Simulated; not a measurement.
## Cd_i (6-fold void) in CdS (P6_3mc): charge-transition levels and formation energies

Aim: at which Fermi levels does Cd_i (6-fold void) in CdS (P6_3mc) change its charge? The model is a cell of 72 host atoms with 1 Cd put in.

Program: an electronic-structure code. Level of theory: place-levels on r2SCAN runs: charge-transition levels and formation energies with image-charge correction and potential alignment at the atomic sites; PAW set soft_1. Results are calculated unless marked as measured.

### 1. The structure

The cell holds 73 atoms: 37 Cd and 36 S. Its edges and angles: a = 12.492 Å, b = 12.492 Å, c = 13.535 Å, α = 90.0°, β = 90.0°, γ = 120.0°. It derives from CdS (space group P6_3mc). Nearest the centre at fractional (0.667, 0.667, 0.094): Cd73 at 0.00 Å, Cd66 at 2.72 Å, S68 at 2.72 Å, S60 at 2.72 Å, Cd58 at 2.72 Å, S36 at 2.72 Å, Cd34 at 2.72 Å, Cd65 at 3.20 Å.

Coordinates:

```xyz
73
Lattice="12.4917 0.0000 0.0000 -6.2458 10.8181 0.0000 0.0000 0.0000 13.5350" Properties=species:S:1:pos:R:3 pbc="T T T"
Cd    2.0819    1.2020    3.3845
Cd    0.0000    2.4040    0.0007
S     2.0819    1.2020    5.9344
S     0.0000    2.4040    2.5506
Cd    2.0819    1.2020   10.1520
Cd    0.0000    2.4040    6.7682
S     2.0819    1.2020   12.7019
S     0.0000    2.4040    9.3181
Cd    0.0000    4.8080    3.3845
Cd   -2.0819    6.0101    0.0007
S     0.0000    4.8080    5.9344
S    -2.0819    6.0101    2.5506
Cd    0.0000    4.8080   10.1520
Cd   -2.0819    6.0101    6.7682
S     0.0000    4.8080   12.7019
S    -2.0819    6.0101    9.3181
Cd   -2.0819    8.4141    3.3845
Cd   -4.1639    9.6161    0.0007
S    -2.0819    8.4141    5.9344
S    -4.1639    9.6161    2.5506
Cd   -2.0819    8.4141   10.1520
Cd   -4.1639    9.6161    6.7682
S    -2.0819    8.4141   12.7019
S    -4.1639    9.6161    9.3181
Cd    6.2458    1.2020    3.3845
Cd    4.1639    2.4040    0.0007
S     6.2458    1.2020    5.9344
S     4.1639    2.4040    2.5506
Cd    6.2458    1.2020   10.1520
Cd    4.1639    2.4040    6.7682
S     6.2458    1.2020   12.7019
S     4.1639    2.4040    9.3181
Cd    4.1639    4.8080    3.3845
Cd    2.0819    6.0101    0.0007
S     4.1639    4.8080    5.9344
S     2.0819    6.0101    2.5506
Cd    4.1639    4.8080   10.1520
Cd    2.0819    6.0101    6.7682
S     4.1639    4.8080   12.7019
S     2.0819    6.0101    9.3181
Cd    2.0819    8.4141    3.3845
Cd    0.0000    9.6161    0.0007
S     2.0819    8.4141    5.9344
S     0.0000    9.6161    2.5506
Cd    2.0819    8.4141   10.1520
Cd    0.0000    9.6161    6.7682
S     2.0819    8.4141   12.7019
S     0.0000    9.6161    9.3181
Cd   10.4097    1.2020    3.3845
Cd    8.3278    2.4040    0.0007
S    10.4097    1.2020    5.9344
S     8.3278    2.4040    2.5506
Cd   10.4097    1.2020   10.1520
Cd    8.3278    2.4040    6.7682
S    10.4097    1.2020   12.7019
S     8.3278    2.4040    9.3181
Cd    8.3278    4.8080    3.3845
Cd    6.2458    6.0101    0.0007
S     8.3278    4.8080    5.9344
S     6.2458    6.0101    2.5506
Cd    8.3278    4.8080   10.1520
Cd    6.2458    6.0101    6.7682
S     8.3278    4.8080   12.7019
S     6.2458    6.0101    9.3181
Cd    6.2458    8.4141    3.3845
Cd    4.1639    9.6161    0.0007
S     6.2458    8.4141    5.9344
S     4.1639    9.6161    2.5506
Cd    6.2458    8.4141   10.1520
Cd    4.1639    9.6161    6.7682
S     6.2458    8.4141   12.7019
S     4.1639    9.6161    9.3181
Cd    4.1639    7.2121    1.2757
```

The host's dielectric constants go in as inputs: (6.29, 6.29, 6.38) for the electrons alone, (9.82, 9.82, 10.49) with the ions, computed on the host (DFPT, PBEsol, on the r2SCAN cell), and a cell off the functional's own equilibrium shifts the ionic part.

The cell's shortest repeat is 12.5 Å.

### 2. The runs of each charge state

Levels follow from differences of total energies between charge states, each relaxed by itself.

Each atom starts 0.05 Å or so off its site in a random direction: a symmetric start keeps its symmetry, and would miss off-centre moves and Jahn–Teller distortions. Forces are taken at one point at (¼, ¼, ¼). The cell holds 1 electron more than the neutral one, with a uniform background that keeps it neutral on the whole. The electron count is odd, so at least one spin is unpaired; this run locks the moment at 1 μB.

The sampling was tested on the host first: at the k-points planned (1x1x1 shifted 0.25 0.25 0.25) its energy lies -0.011 eV an atom from the dense-mesh value, under the bound of 0.02 eV set for this test; that bounds the host's error, not the defect's.

One state's input; the others differ in charge, spin, start and seed, and in occupations where the table says so.

File qm1_M1.relax/input.yaml:

```yaml
crystal:
  lattice:
    - [4.16389211, -3.0e-08, 0.0]
    - [-2.08194603, 3.60603636, 0.0]
    - [0.0, 0.0, 6.76750658]
  atoms:
    - { symbol: Cd, position: [0.66666667, 0.33333333, 0.50010523] }
    - { symbol: Cd, position: [0.33333333, 0.66666667, 0.00010523] }
    - { symbol: S, position: [0.66666667, 0.33333333, 0.87689477] }
    - { symbol: S, position: [0.33333333, 0.66666667, 0.37689477] }
  supercell: [3, 3, 2]
  defects:
    - { interstitial: { symbol: Cd, position: [0.666667, 0.666667, 0.09425] } }
total_charge: -1
basis:
  ecutwfc: 500
  xc_grid: 2
hamiltonian:
  xc: r2scan
  pseudopotentials: { kind: paw, paw: { folder: soft_1 } }
kpoints:
  mp_grid: { grid: [1, 1, 1], shift: [0.25, 0.25, 0.25] }
magnetization:
  spin_polarized: true
  initial_magnetization: 1
  spin_locking: { lock_magnetization: hard }
scf:
  occupations: { method: fixed }
  max_iter: 80
output:
  forces: true
  charged_corrections: { epsilon: [6.29, 6.29, 6.38], static_epsilon: [9.82, 9.82, 10.49] }
relax:
  f_tol: 0.02
  max_steps: 80
  random_displacement: { amplitude: 0.05, seed: 5691 }
checkpoint:
  write: "../qm1_M1.relax.run"
  compress: false
  write_wavefunctions: true
  write_every: 100000
```

Started as:

```console
$ dft run input.yaml --threads 6 --pin off --max-ram 37683MiB --backend cuda --events-out ev --progress --plain --runs-dir out
```

The relaxed structure is kept and the sampling changed to a 2×2×2 shifted mesh.

The run of this state that the levels use, under r2SCAN:

File qm1_M1.point/input.yaml:

```yaml
crystal:
  checkpoint: "../qm1_M1.relax.run"
  host: checkpoint
total_charge: -1
basis:
  ecutwfc: 500
  xc_grid: 2
hamiltonian:
  xc: r2scan
  pseudopotentials: { kind: paw, paw: { folder: soft_1 } }
kpoints:
  mp_grid: { grid: [2, 2, 2], shift: [0.5, 0.5, 0.5] }
magnetization:
  spin_polarized: true
  initial_magnetization: 1
  spin_locking: { lock_magnetization: hard }
scf:
  occupations: { method: fermi_dirac, width: 0.01 }
  max_iter: 80
output:
  forces: true
  eigenvalues: true
  charged_corrections:
    epsilon: [6.29, 6.29, 6.38]
    static_epsilon: [9.82, 9.82, 10.49]
    defect_position: [0.666667, 0.666667, 0.09425]
  eigenstates: { localisation: true }
  populations: true
  efg: {}
checkpoint:
  read: "../qm1_M1.relax.run"
  write: "../qm1_M1.point.run"
  compress: false
  write_wavefunctions: false
  write_every: 100000
```

Relaxations under r2SCAN at one point at (¼, ¼, ¼); times on 1 × NVIDIA H100 80GB HBM3 with 6 threads of AMD EPYC 7R13 (Zen 3), shared host:

```tsv
charge	moment (μB)	occupations	outcome	steps	largest displacement against the far atoms (Å)	time
−1	1	fixed	converged	6	0.17	29 s
0	0	fixed	converged	6	0.15	16 s
+1	1	fixed	converged	5	0.18	24 s
+2	0	fixed	converged	7	0.30	20 s
```

Single points under r2SCAN at a 2×2×2 shifted mesh; times on 1 × NVIDIA H100 80GB HBM3 with 6 threads of AMD EPYC 7R13 (Zen 3), shared host:

```tsv
charge	moment (μB)	occupations	outcome	time
−1	1	fermi-dirac	converged	43 s
0	0	fermi-dirac	converged	22 s
+1	1	fermi-dirac	converged	48 s
+2	0	fermi-dirac	converged	21 s
```

Distances (Å) from Cd73 to the nearest atoms after relaxation with r2SCAN:

```tsv
charge	moment (μB)	1.	2.	3.	4.	5.	6.
−1	1	S 2.83	Cd 2.83	S 2.84	S 2.84	Cd 2.84	Cd 2.85
0	0	S 2.81	S 2.82	S 2.83	Cd 2.85	Cd 2.85	Cd 2.85
+1	1	S 2.71	S 2.71	S 2.71	Cd 2.93	Cd 2.93	Cd 2.93
+2	0	S 2.65	S 2.65	S 2.66	Cd 2.98	Cd 3.00	Cd 3.00
```

### 3. Levels against the band edges, r2SCAN

A charged cell interacts with its images and the background, and its potential has another zero than the host's. place-levels removes the first by a point-charge model, screened by the static dielectric constant since the ions have relaxed around the charge, and the second by comparing potentials at atoms far from the defect.

The host is a run of the defect-free crystal in the same cutoffs, grids and k-points, so that basis and sampling errors cancel in part in the differences. The host is run in a cell of 4 atoms on a matching mesh. Its band edges are searched through the zone by a band path, so the gap is smaller than, or equal to, that on the mesh. Chemical potentials are energies per atom of Cd (hcp), run with the same functional and cutoff.

File levels.point.yaml:

```yaml
host:
  run: host.point.run
states: [qm1_M1.point.run, q0.point.run, qp1_M1.point.run, qp2.point.run]
geometry_from:
  qm1_M1.point.run: qm1_M1.relax.run
  q0.point.run: q0.relax.run
  qp1_M1.point.run: qp1_M1.relax.run
  qp2.point.run: qp2.relax.run
  host.point.run: host.relax.run
chemical_potentials:
  Cd:
    energy: -8268.253598
    dataset: "<sha256 of the dataset>"
epsilon: [6.29, 6.29, 6.38]
static_epsilon: [9.82, 9.82, 10.49]
vertical:
  - { from: qm1_M1.point.run, to: qm1_M1.point_neutral.run }
  - { from: qp1_M1.point.run, to: qp1_M1.point_neutral.run }
  - { from: qp2.point.run, to: qp2.point_neutral.run }
```

Started as:

```console
$ dft place-levels levels.point.yaml -- --threads 6 --pin off --max-ram 37683MiB
```

Numbers of over 12 decimals in the logs are rounded to 6 here.

What it wrote:

```text
[... repeated set-up lines and file paths are left out, and long positions are rounded to six places ...]
(+2/+1) 1.464 eV above the valence edge, 0.164 eV under the conduction edge
(+1/0) 1.699 eV above the valence edge, in the conduction band; not on the lower envelope
(0/-1) 1.650 eV above the valence edge (+2.688 eV without the band-filling correction), in the conduction band; not on the lower envelope
(+1/-1) 1.674 eV above the valence edge (+2.194 eV without the band-filling correction), in the conduction band: charges between them are lowest nowhere
formation energy of charge +2: -0.765 eV with the Fermi level at the valence edge
formation energy of charge +1: +0.699 eV with the Fermi level at the valence edge
formation energy of charge 0: +2.397 eV with the Fermi level at the valence edge
formation energy of charge -1: +4.047 eV with the Fermi level at the valence edge
vertical -1 to 0: no energy, since no alignment is typed
  the change from vertical[0].from (qm1_M1.point.run) to vertical[0].to (qm1_M1.point_neutral.run): by its potential at epsilon [6.29, 6.29, 6.38] it stands at 0.099 0.225 0.203, with an rms radius of about 8.6 Å (4.7 4.7 5.5 Å across the planes of the cell's [...]
vertical +1 to 0: no energy, since no alignment is typed
  the change from vertical[1].from (qp1_M1.point.run) to vertical[1].to (qp1_M1.point_neutral.run): by its spins about the atoms it stands at 0.685 0.649 0.102, with an rms radius of about 3.8 Å (2.2 2.2 2.2 Å across the planes of the cell's vectors); [...]
vertical +2 to 0: no energy, since no alignment is typed
  the change from vertical[2].from (qp2.point.run) to vertical[2].to (qp2.point_neutral.run): by its potential at epsilon [6.29, 6.29, 6.38] it stands at 0.698 0.635 0.095, with an rms radius of about 5.0 Å (2.8 2.8 3.1 Å across the planes of the cell's [...]
  edges by r2scan, gap 1.628 eV; the host is sampled to repeats of 24.98 Å
  the defect's cells are sampled to repeats of 24.98 Å, like sampling
  charge +2: -338605.9666 eV with its correction of +1.030 eV, at epsilon [9.82, 9.82, 10.49], aligned at sites: +0.1812 eV, mean over 36 atomic sites at or beyond 6.25 Å from the defect at [0.6667, 0.6667, 0.0943], with +0.000000 for the charge's moments and [...]
  charge +1: -338598.1930 eV with its correction of +0.371 eV, at epsilon [9.82, 9.82, 10.49], aligned at sites: +0.2045 eV, mean over 36 atomic sites at or beyond 6.25 Å from the defect at [0.6667, 0.6667, 0.0943], with -0.000000 for the charge's moments and [...]
  charge 0: +0.000 eV for its dipole among its images, +0.000 omitted
  charge -1: -338581.1858 eV with its correction of -0.118 eV, at epsilon [9.82, 9.82, 10.49], aligned at sites: +0.2852 eV, mean over 36 atomic sites at or beyond 6.25 Å from the defect at [0.6667, 0.6667, 0.0943], with +0.000000 for the charge's moments and [...]
  of states[3] (qp2.point.run): it parts from the run at its places by a charge that spreads by about 2.8 Å along one vector (1.9 Å or more is wide), by its potential at epsilon [6.29, 6.29, 6.38], taken for that of held ions (one typed too small widens it), [...]
  of states[2] (qp1_M1.point.run): it parts from the run at its places by a charge that spreads by about 2.2 Å along one vector (1.9 Å or more is wide), by the spins about the atoms, where the cell does not tell a trapped carrier from a band state. [...]
  of states[1] (q0.point.run): its displacements don't fall off away from the defect: farther atoms stand 0.043 Å off the host's places. [...]
  of states[0] (qm1_M1.point.run): it parts from the run at its places by a charge that spreads by about 4.7 Å along one vector (1.9 Å or more is wide), by its potential at epsilon [6.29, 6.29, 6.38], taken for that of held ions (one typed too small widens [...]
  of vertical[0].from (qm1_M1.point.run): its displacements don't fall off away from the defect: farther atoms stand 0.046 Å off the host's places. [...]
  of vertical[0].to (qm1_M1.point_neutral.run): its displacements don't fall off away from the defect: farther atoms stand 0.046 Å off the host's places. [...]
  of vertical[1].from (qp1_M1.point.run): its displacements don't fall off away from the defect: farther atoms stand 0.012 Å off the host's places. [...]
  of vertical[1].to (qp1_M1.point_neutral.run): its displacements don't fall off away from the defect: farther atoms stand 0.012 Å off the host's places. [...]
  of vertical[2].from (qp2.point.run): its displacements don't fall off away from the defect: farther atoms stand 0.049 Å off the host's places. [...]
  of vertical[2].to (qp2.point_neutral.run): its displacements don't fall off away from the defect: farther atoms stand 0.049 Å off the host's places. [...]
```

The job ended after 0.62 s (6 threads of AMD EPYC 7R13 (Zen 3), shared host).

Levels between the charges placed, in eV above the valence top:

```tsv
	gap (eV)	(+2/+1)	(+1/0)	(0/−1)
r2SCAN	1.63	1.46	1.70	1.65
```

Corrections by state:

```tsv
charge	moment (μB)	image terms and alignment (eV)	band filling (eV)	ε used	over the lowest of its charge, as the program ranks them, band filling apart (eV)
+2	0.0	1.030	-	principal values (9.82, 9.82, 10.49)	0.000
+1	1.0	0.371	-	principal values (9.82, 9.82, 10.49)	0.000
0	0.0	0.000	-	-	0.000
−1	1.0	-0.118	-1.039	principal values (9.82, 9.82, 10.49)	0.000
```

The charged structures listed were also run neutral, and place-levels reads from each pair, by the potential or the spins, how wide the charge is by which they differ; that can be the carrier of either run.

```tsv
charge	rms radius (Å)	spread where it is widest against the cell (Å)	wide from (Å)	reading
+2	5.0	2.84	1.87	wide
+1	3.8	2.18	1.87	wide
−1	8.6	4.68	1.87	wide
```

The neutral runs of these pairs need not share the spin of the lowest neutral state, and very wide values only mean spread over the cell.

From the program's caveats on the states, each cut to its opening words:

- charge +2: it parts from the run at its places by a charge that spreads by about 2.8 Å along one vector (1.9 Å or more is wide), by its potential at epsilon [6.29, 6.29, [...]
- charge +2: its displacements don't fall off away from the defect: farther atoms stand 0.049 Å off the host's places
- charge +1 (1 μB): it parts from the run at its places by a charge that spreads by about 2.2 Å along one vector (1.9 Å or more is wide), by the spins about the atoms, where the [...]
- charge +1 (1 μB): its displacements don't fall off away from the defect: farther atoms stand 0.012 Å off the host's places
- charge +1 (1 μB), −1 (1 μB): flagged: stability check not made
- charge 0: its displacements don't fall off away from the defect: farther atoms stand 0.043 Å off the host's places
- charge −1 (1 μB): it parts from the run at its places by a charge that spreads by about 4.7 Å along one vector (1.9 Å or more is wide), by its potential at epsilon [6.29, 6.29, [...]
- charge −1 (1 μB): a band-filling correction moves a carrier to the host's band edge, which changes its energy by -1.039 eV
- charge −1 (1 μB): its displacements don't fall off away from the defect: farther atoms stand 0.046 Å off the host's places
- charge −1 (1 μB): its moments are held at its close (magnetization.spin_locking), by a field of 0.155 eV a Bohr magneton, and its energy and levels are of the state that this [...]

The host's formation energy from the elements is -0.809 eV per atom; it sets how far the chemical potentials can move.

Limit set by the element alone; other compounds of these elements are not counted. Chemical potentials from the elements' reference states: Cd 0.00 eV, S -1.62 eV. Formation energies (Cd-rich), with the Fermi level at the valence top and at the conduction bottom (gap 1.63 eV):

```tsv
charge	at valence top (eV)	at conduction bottom (eV)	correction included (eV)
+2	-0.77	2.49	1.03
+1	0.70	2.33	0.37
0	2.40	2.40	0.00
−1	4.05	2.42	-1.16
```

(Fermi level (eV), lowest formation energy (eV)): (0.00, -0.77), (0.15, -0.47), (0.30, -0.17), (0.44, 0.12), (0.59, 0.42), (0.74, 0.71), (0.89, 1.01), (1.04, 1.31), (1.18, 1.60), (1.33, 1.90), (1.48, 2.18), (1.63, 2.33)

Limit set by the element alone; other compounds of these elements are not counted. Chemical potentials from the elements' reference states: S 0.00 eV, Cd -1.62 eV. Formation energies (S-rich), with the Fermi level at the valence top and at the conduction bottom (gap 1.63 eV):

```tsv
charge	at valence top (eV)	at conduction bottom (eV)	correction included (eV)
+2	0.85	4.11	1.03
+1	2.32	3.94	0.37
0	4.01	4.01	0.00
−1	5.66	4.04	-1.16
```

(Fermi level (eV), lowest formation energy (eV)): (0.00, 0.85), (0.15, 1.15), (0.30, 1.44), (0.44, 1.74), (0.59, 2.04), (0.74, 2.33), (0.89, 2.63), (1.04, 2.93), (1.18, 3.22), (1.33, 3.52), (1.48, 3.80), (1.63, 3.94)

### 4. Effect of the sampling

The relaxations' own energies give the levels at their sampling, for comparison.

File levels.relax_mesh.yaml:

```yaml
host:
  run: host.relax.run
states: [qm1_M1.relax.run, q0.relax.run, qp1_M1.relax.run, qp2.relax.run]
chemical_potentials:
  Cd:
    energy: -8268.253598
    dataset: "<sha256 of the dataset>"
```

Started as:

```console
$ dft place-levels levels.relax_mesh.yaml -- --threads 6 --pin off --max-ram 37683MiB
```

What it wrote:

```text
(+2/+1) 1.542 eV above the valence edge, 0.090 eV under the conduction edge
(+1/0) 1.773 eV above the valence edge, in the conduction band; not on the lower envelope
[...]
formation energy of charge +2: -0.816 eV with the Fermi level at the valence edge
formation energy of charge +1: +0.726 eV with the Fermi level at the valence edge
formation energy of charge 0: +2.499 eV with the Fermi level at the valence edge
formation energy of charge -1: +4.150 eV with the Fermi level at the valence edge
  edges by r2scan, gap 1.632 eV; the host is sampled to repeats of 18.42 Å
[... the lines on each state left out ...]
```

It took 0.13 s on 6 threads.

Levels between neighbouring charges, in eV above the valence top:

```tsv
	gap (eV)	(+2/+1)	(+1/0)	(0/−1)
one point at (¼, ¼, ¼)	1.63	1.54	1.77	1.65
a 2×2×2 shifted mesh	1.63	1.46	1.70	1.65
```

Going from one point at (¼, ¼, ¼) to a 2×2×2 shifted mesh moves the levels that carry no band-filling term by up to 0.08 eV and formation energies against the elements by up to 0.10 eV; band-filling terms, which differ between samplings, are in these energies.

### 5. Summary of results

```yaml
gap_of_the_host: 1.63 eV (r2SCAN)
level_plus_2_plus_1: 1.46 eV above the valence top
level_plus_1_over_0: 1.70 eV above the valence top, past the conduction bottom, not a change between lowest states
level_0_minus_1: 1.65 eV above the valence top, past the conduction bottom, not a change between lowest states (2.69 eV above the valence top without the band-filling term)
lowest_of_the_charges_placed_just_above_the_valence_top_0p02_ev: +2
lowest_of_the_charges_placed_just_below_the_conduction_bottom_0p02_ev: +1
lowest_formation_energy_at_mid_gap_of_the_charges_run_cd_rich: 0.86 eV
lowest_formation_energy_at_mid_gap_of_the_charges_run_s_rich: 2.48 eV
```

What this shows: Of the charges placed (−1, 0, +1 and +2), the lowest changes at 1.46 eV (+2/+1) above the valence top, in a gap of 1.63 eV. (+2/+1) lies nearer to a band edge than the share of the finite-size correction in it (0.66 eV), and that correction holds for a localised charge alone. (+1/0) lies 0.07 eV from a band edge, less than the doubt on such levels. Charges above +2 were not placed, so these runs say nothing of levels that involve them. States placed: +2 at 0 μB; +1 at 1 μB; 0 at 0 μB; −1 at 1 μB. Other spin states or structures, where not listed, weren't placed. The program finds carriers beyond a band edge of the host and adds a band-filling term at charge −1 (-1.04 eV); steps to such a charge show no bound level, and a defect level inside a band would be read the same way. Going from one point at (¼, ¼, ¼) to a 2×2×2 shifted mesh moves the levels that carry no band-filling term by up to 0.08 eV and formation energies against the elements by up to 0.10 eV; band-filling terms, which differ between samplings, are in these energies. Keep in mind: r2SCAN makes the gap too small and tends to spread out bound carriers; spin–orbit coupling, which can matter with heavy atoms, is left out; force components of up to 0.12 eV/Å remain in a run at the final settings.

[Logs are printed without paths, hosts, clocks, repeated set-up lines and the standing remarks that a program may print on its own settings, such as how far it seeks lower states.]

[Hosts, paths, dates, database ids (printed as entryN), source tags and the programs' standing remarks are cut or masked in the printed files.]

[Where a table of states has a column of steps, it counts the stored structures, which are thinned; the runs took as many ionic steps or more.]

[A defect's name tells the site on which it was built; relaxed atoms can leave that site.]

[For some hosts the program warned that the k-mesh of the response run may be too coarse for force constants and the static dielectric constant; such warnings are not shown here.]
